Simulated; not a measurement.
SrGa2 (P6/mmm), space group P6/mmm: Eliashberg function α²F against phonon energy.

Method: DFT PBEsol, scalar-relativistic, plane waves, PAW; PAW set soft_1. Settings: cutoff 420 eV, 6×6×6 k-mesh, Methfessel-Paxton occupations, smearing width 0.2 eV, 8×8×8 scattering mesh, 3×3×2 q-mesh, PAW set soft 1. The program's warnings: phonon interpolation lacks quadrupole term. The resistivity is not converged: the component that moves most changes by 47 % between the two finest meshes at 300 K.

The Eliashberg function α²F has structure finer than the step of the table below, so its rows give means over 0.5 meV, whole bins alone (the curve runs from 0.112 to 28.6 meV). Peaks (meV: height): α²F 8.40: 0.386, 12.65: 0.477, 13.78: 0.150, 26.99: 0.49, 28.11: 0.449; α²F tr 8.40: 0.403, 9.97: 0.322, 11.76: 0.280, 12.65: 0.533, 26.32: 0.342, 26.99: 0.336, 28.11: 0.530.

Eliashberg function α²F against phonon energy; means over each step:

```
phonon energy (meV)      α²F   α²F tr
                1.5   3.6e-5   7.0e-6
                2.0   1.5e-4   8.5e-5
                2.5   2.9e-4   1.7e-4
                3.0   7.6e-4   4.1e-4
                3.5  0.00173   9.1e-4
                4.0  0.00317  0.00143
                4.5  0.00495  0.00221
                5.0  0.00709  0.00340
                5.5  0.00930  0.00503
                6.0   0.0119  0.00752
                6.5   0.0163   0.0123
                7.0   0.0244   0.0221
                7.5   0.0442   0.0473
                8.0    0.165    0.174
                8.5    0.317    0.343
                9.0    0.210    0.256
                9.5    0.222    0.283
               10.0    0.240    0.297
               10.5    0.213    0.226
               11.0    0.188    0.213
               11.5    0.215    0.257
               12.0    0.176    0.213
               12.5    0.331    0.360
               13.0    0.136    0.154
               13.5    0.115    0.143
               14.0    0.123    0.156
               14.5   0.0763    0.102
               15.0   0.0326   0.0401
               15.5   0.0304   0.0299
               16.0   0.0188   0.0194
               16.5   0.0144   0.0154
               17.0   0.0112   0.0123
               17.5  0.00890  0.00997
               18.0  0.00786  0.00890
               18.5  0.00746  0.00831
               19.0  0.00749  0.00800
               19.5  0.00885  0.00915
               20.0  0.00961  0.00954
               20.5  0.00577  0.00542
               21.0  0.00377  0.00325
               21.5   3.4e-4   2.1e-4
               22.0        0        0
               22.5        0        0
               23.0   6.7e-4   5.8e-4
               23.5  0.00720  0.00632
               24.0  0.00891  0.00803
               24.5   0.0129   0.0117
               25.0   0.0269   0.0265
               25.5   0.0369   0.0416
               26.0    0.140    0.160
               26.5    0.254    0.265
               27.0    0.382    0.272
               27.5    0.319    0.261
               28.0    0.329    0.371
```

Question: What are the main numbers here, and why do they look so?

λ = 2∫α²F(ω)/ω dω weights soft modes most: the lower half of the spectrum holds 60 % of the area but 78 % of λ. Twice the integral of α²F/ω over this curve gives λ = 0.35, half of it from below 11.1 meV. Distinct peaks of the Eliashberg function α²F (α²F) stand at 8.4, 12.7, 13.8, 27.0 and 28.1 meV; the one at 27.0 meV is strongest.

Run time: 8.5 min on 4 threads of Arm Neoverse V1, shared host (DFPT phonons and electron-phonon coupling, PBEsol, SrGa2, 3 atoms, k-mesh 6×6×6, cutoff 420 eV, q-mesh 3×3×2, dense mesh 8×8×8).

[Logs are printed without paths, hosts, clocks, repeated set-up lines and the standing remarks that a program may print on its own settings, such as how far it seeks lower states.]

[Hosts, paths, dates, database ids (printed as entryN), source tags and the programs' standing remarks are cut or masked in the printed files.]
